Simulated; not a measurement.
# Bilayer T-MnO2: surface electronic structure, part 2 of 3

Wanted: the bands by layer, the work function or ionisation potential, and valence spectra of bilayer T-MnO2.

DFT, PBEsol+U, plane-wave PAW, default files, scalar-relativistic.

So far, gap on the k-mesh (eV): step 3 (relaxing the atoms) 2.06.

## Step 4: Bands by layer (continued)

Sums over each group's atoms; a table of it gives point samples, which can step over narrow peaks. DOS of the group against E, zero at the valence-band maximum; 7 of 12 lines; values in states/eV:

| E (eV) | layer 2: Mn 3d | other layers: Mn 3d | layer 1: O 2p | other layers: O 2p | layer 3: O 2p | middle: O 2p | layer 2: Mn 4s |
| --- | --- | --- | --- | --- | --- | --- | --- |
| -20 | 0 | 0 | 0 | 0 | 0 | 0 | 0 |
| -18 | 0.00957 | 0.00957 | 0.0120 | 0.0120 | 0.0120 | 0.0120 | 0.163 |
| -16 | 2.1e-5 | 2.1e-5 | 0 | 0 | 0 | 0 | 3.2e-7 |
| -14 | 0 | 0 | 0 | 0 | 0 | 0 | 0 |
| -12 | 0 | 0 | 0 | 0 | 0 | 0 | 0 |
| -10 | 0 | 0 | 0 | 0 | 0 | 0 | 0 |
| -8 | 0 | 0 | 0 | 0 | 0 | 0 | 0 |
| -6 | 0.612 | 0.612 | 0.171 | 0.171 | 0.166 | 0.166 | 0.00359 |
| -4 | 1.40 | 1.40 | 1.07 | 1.07 | 1.08 | 1.08 | 0.0390 |
| -2 | 0.601 | 0.601 | 1.06 | 1.06 | 1.03 | 1.03 | 0.0373 |
| 0 | 0.0692 | 0.0692 | 0.204 | 0.204 | 0.333 | 0.333 | 8.7e-4 |
| 2 | 0.129 | 0.129 | 0.0682 | 0.0682 | 0.0618 | 0.0618 | 5.0e-4 |
| 4 | 1.65 | 1.65 | 0.127 | 0.127 | 0.126 | 0.126 | 0.00601 |
| 6 | 0 | 0 | 0 | 0 | 0 | 0 | 0 |

Simulated valence spectra by photon energy, shown to 13 eV, since a deeper line would dwarf them at some energies; the 100 % can be that line's tail at the edge; this run's widths, added to any smearing of the DOS itself: Gaussian 0.1 eV, Lorentzian 0.05 eV. Intensity against binding energy, zero at the valence-band maximum; values in % of the maximum within 13 eV:

| binding energy (eV) | 21.2 eV | 40.8 eV | 1486.7 eV | 5950 eV |
| --- | --- | --- | --- | --- |
| -1.0 | 0.495 | 0.464 | 0.279 | 0.296 |
| -0.5 | 1.07 | 0.986 | 0.524 | 0.506 |
| 0.0 | 22.3 | 19.1 | 8.69 | 7.02 |
| 0.5 | 94.9 | 86.9 | 34.5 | 25.4 |
| 1.0 | 85.2 | 78.8 | 40.0 | 38.5 |
| 1.5 | 66.4 | 62.2 | 38.7 | 45.3 |
| 2.0 | 84.6 | 81.1 | 57.6 | 73.0 |
| 2.5 | 76.4 | 74.2 | 52.6 | 60.0 |
| 3.0 | 27.4 | 28.8 | 27.6 | 27.5 |
| 3.5 | 66.8 | 69.0 | 66.2 | 71.3 |
| 4.0 | 93.4 | 97.3 | 92.7 | 93.4 |
| 4.5 | 80.8 | 87.3 | 89.2 | 81.3 |
| 5.0 | 43.1 | 47.6 | 50.5 | 44.4 |
| 5.5 | 24.2 | 29.0 | 37.8 | 30.2 |
| 6.0 | 18.2 | 22.7 | 31.0 | 21.1 |
| 6.5 | 20.4 | 25.6 | 35.2 | 23.6 |
| 7.0 | 10.8 | 13.2 | 18.1 | 16.0 |
| 7.5 | 0.811 | 0.964 | 1.30 | 1.29 |
| 8.0 | 0.242 | 0.277 | 0.386 | 0.464 |
| 8.5 | 0.163 | 0.184 | 0.278 | 0.390 |
| 9.0 | 0.122 | 0.139 | 0.234 | 0.373 |
| 9.5 | 0.0972 | 0.111 | 0.214 | 0.379 |
| 10.0 | 0.0798 | 0.0926 | 0.209 | 0.403 |
| 10.5 | 0.0672 | 0.0797 | 0.213 | 0.442 |
| 11.0 | 0.0575 | 0.0705 | 0.227 | 0.497 |
| 11.5 | - | 0.0641 | 0.250 | 0.574 |
| 12.0 | - | 0.0599 | 0.286 | 0.679 |
| 12.5 | - | 0.0578 | 0.337 | 0.824 |

Maxima picked by a test of local sharpness, so broad peaks and shoulders can be missing; peaks within 0.45 eV of a curve's cut are left out. Valence peaks, by row:

| photon energy (eV) | binding energy (eV) | height (% of the maximum within 13 eV) | main shell | its share (%) |
| --- | --- | --- | --- | --- |
| 21.2 | 6.401 | 22.04 | O 2p | 72.36 |
| 21.2 | 4.351 | 90.87 | O 2p | 86.56 |
| 21.2 | 3.951 | 95.51 | O 2p | 87.82 |
| 21.2 | 3.451 | 68.99 | O 2p | 89.86 |
| 21.2 | 2.151 | 95.04 | O 2p | 94.38 |
| 21.2 | 1.201 | 91.62 | O 2p | 96.21 |
| 21.2 | 0.601 | 100 | O 2p | 97.29 |
| 40.8 | 16.8 | 56.23 | O 2s | 84.36 |
| 40.8 | 6.401 | 27.69 | O 2p | 49.94 |
| 40.8 | 4.401 | 96.5 | O 2p | 69.81 |
| 40.8 | 3.901 | 100 | O 2p | 72.1 |
| 40.8 | 3.451 | 70.34 | O 2p | 76.75 |
| 40.8 | 2.151 | 90.66 | O 2p | 86.16 |
| 40.8 | 1.201 | 85.29 | O 2p | 90.4 |
| 40.8 | 0.601 | 90.94 | O 2p | 93.19 |
| 1487 | 16.8 | 961.4 | O 2s | 98.15 |
| 1487 | 6.401 | 38.49 | Mn 3d | 81.23 |
| 1487 | 4.901 | 53.03 | Mn 3d | 73.17 |
| 1487 | 4.451 | 94.81 | Mn 3d | 69.68 |
| 1487 | 3.901 | 100 | Mn 3d | 61.47 |
| 1487 | 2.151 | 62.39 | Mn 3d | 43.08 |
| 1487 | 1.251 | 47.01 | Mn 3d | 37.86 |
| 1487 | 0.751 | 39.39 | O 2p | 45.09 |
| 5950 | 16.8 | 2472 | O 2s | 99.48 |
| 5950 | 6.351 | 25.36 | Mn 3d | 47.29 |
| 5950 | 4.451 | 85.62 | Mn 4s | 30.97 |
| 5950 | 3.901 | 100 | O 2s | 50.42 |
| 5950 | 2.151 | 76.24 | O 2s | 50.74 |
| 5950 | 1.301 | 50.58 | O 2s | 57.39 |

From the valence-band maximum. Planar mean, electrostatic potential against z:

z (Å), planar mean, electrostatic potential (eV) and a bar from the least value:
```
      0.0        8.3 ##############################
      0.5        8.3 ##############################
      1.0        8.3 ##############################
      1.5        8.3 ##############################
      2.0        8.3 ##############################
      2.5        8.3 ##############################
      3.0        8.3 ##############################
      3.5        8.3 ##############################
      4.0        8.3 ##############################
      4.5        8.3 ##############################
      5.0        8.3 ##############################
      5.5        8.3 ##############################
      6.0        8.2 ##############################
      6.5        7.8 #############################
      7.0        4.4 #########################
      7.5       -5.3 ############
      8.0      -11.4 ####
      8.5      -14.7 
      9.0      -12.4 ###
      9.5       -6.8 ##########
     10.0        2.3 ######################
     10.5        7.5 #############################
     11.0        8.1 ##############################
     11.5        7.6 #############################
     12.0        2.6 #######################
     12.5       -6.6 ###########
     13.0      -12.2 ###
     13.5      -14.8 
     14.0      -11.5 ####
     14.5       -5.5 ############
     15.0        4.2 #########################
     15.5        7.8 #############################
     16.0        8.2 ##############################
     16.5        8.3 ##############################
     17.0        8.3 ##############################
     17.5        8.3 ##############################
     18.0        8.3 ##############################
     18.5        8.3 ##############################
     19.0        8.3 ##############################
     19.5        8.3 ##############################
     20.0        8.3 ##############################
     20.5        8.3 ##############################
     21.0        8.3 ##############################
     21.5        8.3 ##############################
```

The intensity has structure finer than the step of the table below, so its rows give means over 1 eV, whole bins alone (the curve runs from -20.5 to 1.47 eV). Peaks (eV: height): O K -4.0: 87.1, -2.1: 91.5, -0.6: 99.8; O K, E along x -4.0: 105, -2.1: 96.8; O K, E along y -4.0: 105, -2.1: 96.8; O K, E along z -3.8: 54.9, -2.2: 83.8, -0.6: 159; Mn L-alpha -16.8: 19.2, -4.3: 99.6.

Shapes are the site's partial DOS without matrix elements, which overweights lines from ligand s bands. The intensity by emission energy less the core level's binding energy, zero at the valence-band maximum; means over each step; values in % of the unpolarised maximum:

| emission energy less the core level's binding energy (eV) | O K | O K, E along x | O K, E along y | O K, E along z | Mn L-alpha |
| --- | --- | --- | --- | --- | --- |
| -20 | 0.0504 | 0.0405 | 0.0405 | 0.0701 | 0.192 |
| -19 | 0.230 | 0.0683 | 0.0683 | 0.552 | 0.456 |
| -18 | 1.08 | 0.373 | 0.373 | 2.48 | 2.02 |
| -17 | 1.64 | 0.593 | 0.593 | 3.73 | 13.3 |
| -16 | 0.165 | 0.0955 | 0.0955 | 0.305 | 2.69 |
| -15 | 0.0882 | 0.0807 | 0.0807 | 0.103 | 0.472 |
| -14 | 0.0944 | 0.0936 | 0.0936 | 0.0959 | 0.332 |
| -13 | 0.111 | 0.114 | 0.114 | 0.106 | 0.332 |
| -12 | 0.138 | 0.144 | 0.144 | 0.126 | 0.390 |
| -11 | 0.179 | 0.189 | 0.189 | 0.159 | 0.508 |
| -10 | 0.246 | 0.262 | 0.262 | 0.212 | 0.730 |
| -9 | 0.373 | 0.404 | 0.404 | 0.311 | 1.22 |
| -8 | 0.817 | 0.911 | 0.911 | 0.630 | 3.23 |
| -7 | 8.80 | 9.96 | 9.96 | 6.49 | 25.9 |
| -6 | 17.4 | 18.3 | 18.3 | 15.6 | 49.8 |
| -5 | 41.9 | 51.3 | 51.3 | 23.2 | 69.8 |
| -4 | 79.2 | 94.5 | 94.5 | 48.5 | 92.9 |
| -3 | 51.6 | 58.4 | 58.4 | 38.1 | 49.1 |
| -2 | 78.9 | 81.4 | 81.4 | 73.9 | 40.5 |
| -1 | 91.9 | 67.4 | 67.4 | 141 | 28.1 |
| 0 | 36.8 | 21.4 | 21.4 | 67.7 | 9.90 |

Sums over each group's atoms; left-over states aren't shared out by site. Site centres, by row:

| group | element | shell | occupied states | centre of occupied part (eV) | centre up to the window's top (eV) |
| --- | --- | --- | --- | --- | --- |
| layer 1 | O | 2s | 1.821 | -16.15 | -15.44 |
| layer 1 | O | 2p | 4.801 | -2.79 | -1.692 |
| layer 2 | Mn | 4s | 0.4081 | -12.62 | -12.07 |
| layer 2 | Mn | 3d | 5.164 | -4.63 | -0.5874 |
| layer 3 | O | 2s | 1.821 | -16.15 | -15.44 |
| layer 3 | O | 2p | 4.798 | -2.806 | -1.704 |
| middle | O | 2s | 1.821 | -16.15 | -15.44 |
| middle | O | 2p | 4.798 | -2.806 | -1.704 |
| other layers | Mn | 4s | 0.4081 | -12.62 | -12.07 |
| other layers | Mn | 3d | 5.164 | -4.63 | -0.5874 |
| other layers | O | 2s | 1.821 | -16.15 | -15.44 |
| other layers | O | 2p | 4.801 | -2.79 | -1.692 |

Recipe: projected DOS times atomic cross section and asymmetry factor (linear light, 10° from the polarisation), occupied states only, Fermi edge at 300 K, a Lorentzian width of 0.05 eV growing by 0 eV per eV of binding energy, and a resolution of 0.1 eV. Each atom is damped by exp[−depth/(λ cos θ)], θ = 60° from the normal, λ from the universal curve. Curves are cut 10 eV under the photon energy, above any shell that the free atom's threshold puts out of reach, or at the lower edge of the window: 11.2 eV at 21.2 eV, 20.6 eV at 40.8 eV, 20.6 eV at 1486.7 eV and 20.6 eV at 5950 eV. A star in tables and legends marks shells that hold the states left over by the projection (0.6 % of the filled ones), a stand-in for orbitals that the files don't project on. Matrix elements of the solid and inelastic losses aren't modelled, nor non-dipole terms, which matter above 3 keV.

Share of each shell in the spectrum's area (%), by photon energy:

| shell | 21.2 eV | 40.8 eV | 1486.7 eV | 5950 eV |
| --- | --- | --- | --- | --- |
| O 2s | 0.0 | 8.8 | 71.8 | 87.2 |
| O 2p | 90.3 | 70.9 | 6.5 | 1.5 |
| Mn 4s | 0.1 | 0.1 | 2.5 | 7.7 |
| Mn 3d | 9.6 | 20.2 | 18.9 | 3.4 |

Regions along c: top from 12.7 to 18.4 Å, middle from 9.3 to 12.7 Å. The top region's edge passes close to a layer, so the weights are only a guide.

States with weight above 0.08 nearest the zero at Γ of the zone, within the window kept, -6.9 to 4.9 eV (levels that the program groups as degenerate share a row):

| E (eV) | weight, total | weight, top | weight, middle | spin |
| --- | --- | --- | --- | --- |
| -1.29 | 1.00 | 0.37 | 0.28 | down |
| -1.23 | 1.00 | 0.31 | 0.40 | up |
| -0.78 | 1.00 | 0.35 | 0.32 | down |
| -0.74 | 1.00 | 0.44 | 0.13 | up |
| -0.71 | 2.00 | 0.64 | 0.76 | down |
| -0.69 | 2.00 | 0.64 | 0.76 | down |
| -0.55 | 2.00 | 0.64 | 0.76 | up |
| -0.53 | 2.00 | 0.64 | 0.76 | up |
| -0.52 | 1.00 | 0.44 | 0.13 | up |
| -0.26 | 1.00 | 0.31 | 0.40 | up |

The largest force component on a free atom is 0.039 eV/Å, a little over the usual target of 0.03 eV/Å.

## Step 5: Core levels by total-energy differences

System of this step: MnO2. The cell holds 24 atoms: 16 O and 8 Mn. Its edges and angles: a = 5.710 Å, b = 5.710 Å, c = 22.015 Å, α = 90.0°, β = 90.0°, γ = 120.0°. It derives from MnO2. How the cell was made: sheets cut from a layered crystal; 2 sheets. Regions: L1, 4 atoms (4 O); L2, 4 atoms (4 Mn); L3, 4 atoms (4 O); mid, 4 atoms (4 O); rest, 8 atoms (4 Mn and 4 O). Vacuum lies along c.

Core levels are what XPS measures. Each chosen atom gets a core hole in a self-consistent pass of its own, in a cell repeated 2×2×1 to part the hole from its images.

input.yaml

```yaml
crystal:
  lattice:
    - [5.7099108739, 6.0e-10, 0.0]
    - [-2.8549554374, 4.9449278698, 0.0]
    - [0.0, 0.0, 22.0150501733]
  atoms:
    - { symbol: O, position: [0.3333333333, 0.1666666667, 0.6547635174] }
    - { symbol: O, position: [0.3333333333, 0.6666666667, 0.6547635174] }
    - { symbol: O, position: [0.8333333333, 0.1666666667, 0.6547635174] }
    - { symbol: O, position: [0.8333333333, 0.6666666667, 0.6547635174] }
    - { symbol: Mn, position: [0.0, 0.0, 0.6114083331], spin: 4.0 }
    - { symbol: Mn, position: [0.0, 0.5, 0.6114083331], spin: 4.0 }
    - { symbol: Mn, position: [0.5, 0.0, 0.6114083331], spin: 4.0 }
    - { symbol: Mn, position: [0.5, 0.5, 0.6114083331], spin: 4.0 }
    - { symbol: O, position: [0.1666666667, 0.3333333333, 0.5680772318] }
    - { symbol: O, position: [0.1666666667, 0.8333333333, 0.5680772318] }
    - { symbol: O, position: [0.6666666667, 0.3333333333, 0.5680772318] }
    - { symbol: O, position: [0.6666666667, 0.8333333333, 0.5680772318] }
    - { symbol: O, position: [0.1666666667, 0.3333333333, 0.4319227682] }
    - { symbol: O, position: [0.1666666667, 0.8333333333, 0.4319227682] }
    - { symbol: O, position: [0.6666666667, 0.3333333333, 0.4319227682] }
    - { symbol: O, position: [0.6666666667, 0.8333333333, 0.4319227682] }
    - { symbol: Mn, position: [0.0, 0.0, 0.3885916669], spin: 4.0 }
    - { symbol: Mn, position: [0.0, 0.5, 0.3885916669], spin: 4.0 }
    - { symbol: Mn, position: [0.5, 0.0, 0.3885916669], spin: 4.0 }
    - { symbol: Mn, position: [0.5, 0.5, 0.3885916669], spin: 4.0 }
    - { symbol: O, position: [0.3333333333, 0.1666666667, 0.3452364826] }
    - { symbol: O, position: [0.3333333333, 0.6666666667, 0.3452364826] }
    - { symbol: O, position: [0.8333333333, 0.1666666667, 0.3452364826] }
    - { symbol: O, position: [0.8333333333, 0.6666666667, 0.3452364826] }
magnetization:
  spin_polarized: true
kpoints:
  mp_grid: { grid: [12, 12, 1] }
scf:
  occupations: { method: fermi_dirac, width: 0.05 }
  n_extra_bands: 8
hamiltonian:
  xc: pbesol
  pseudopotentials: { kind: paw }
  hubbard: [{ species: Mn, l: d, u_eff: 3.9 }]
output:
  forces: true
  write_potential: true
  volumetric_format: []
  core_levels: { shells: { O: "1s", Mn: "2p" }, counted_from: conduction_bottom }
```

Launch:

```bash
$ dft run input.yaml --threads 4 --pin off --max-ram 12288MiB --backend cpu --events-out ev --progress --plain --runs-dir out
```

Wall time 0.11 s (4 threads of Intel Xeon Platinum 8488C (Sapphire Rapids), shared host); peak memory 0.1 GiB.

The run ended with an error.

The program's message: “Error: inconsistent input (scf.n_extra_bands): n_bands = 116 cannot host the net starting moment |Σ_I m_I| = 32.0000 μB: with N_el = 216 the majority spin channel must hold (N_el + |M|)/2 = 124.0000 e …”

(Continued in part 3 of 3.)

[Logs are printed without paths, hosts, clocks, repeated set-up lines and the standing remarks that a program may print on its own settings, such as how far it seeks lower states.]

[Hosts, paths, dates, database ids (printed as entryN), source tags and the programs' standing remarks are cut or masked in the printed files.]

[Maps of the electrostatic potential energy from the program leave out the sawtooth potential of an applied field or a dipole correction, so their vacuum need not be flat; work functions include it.]
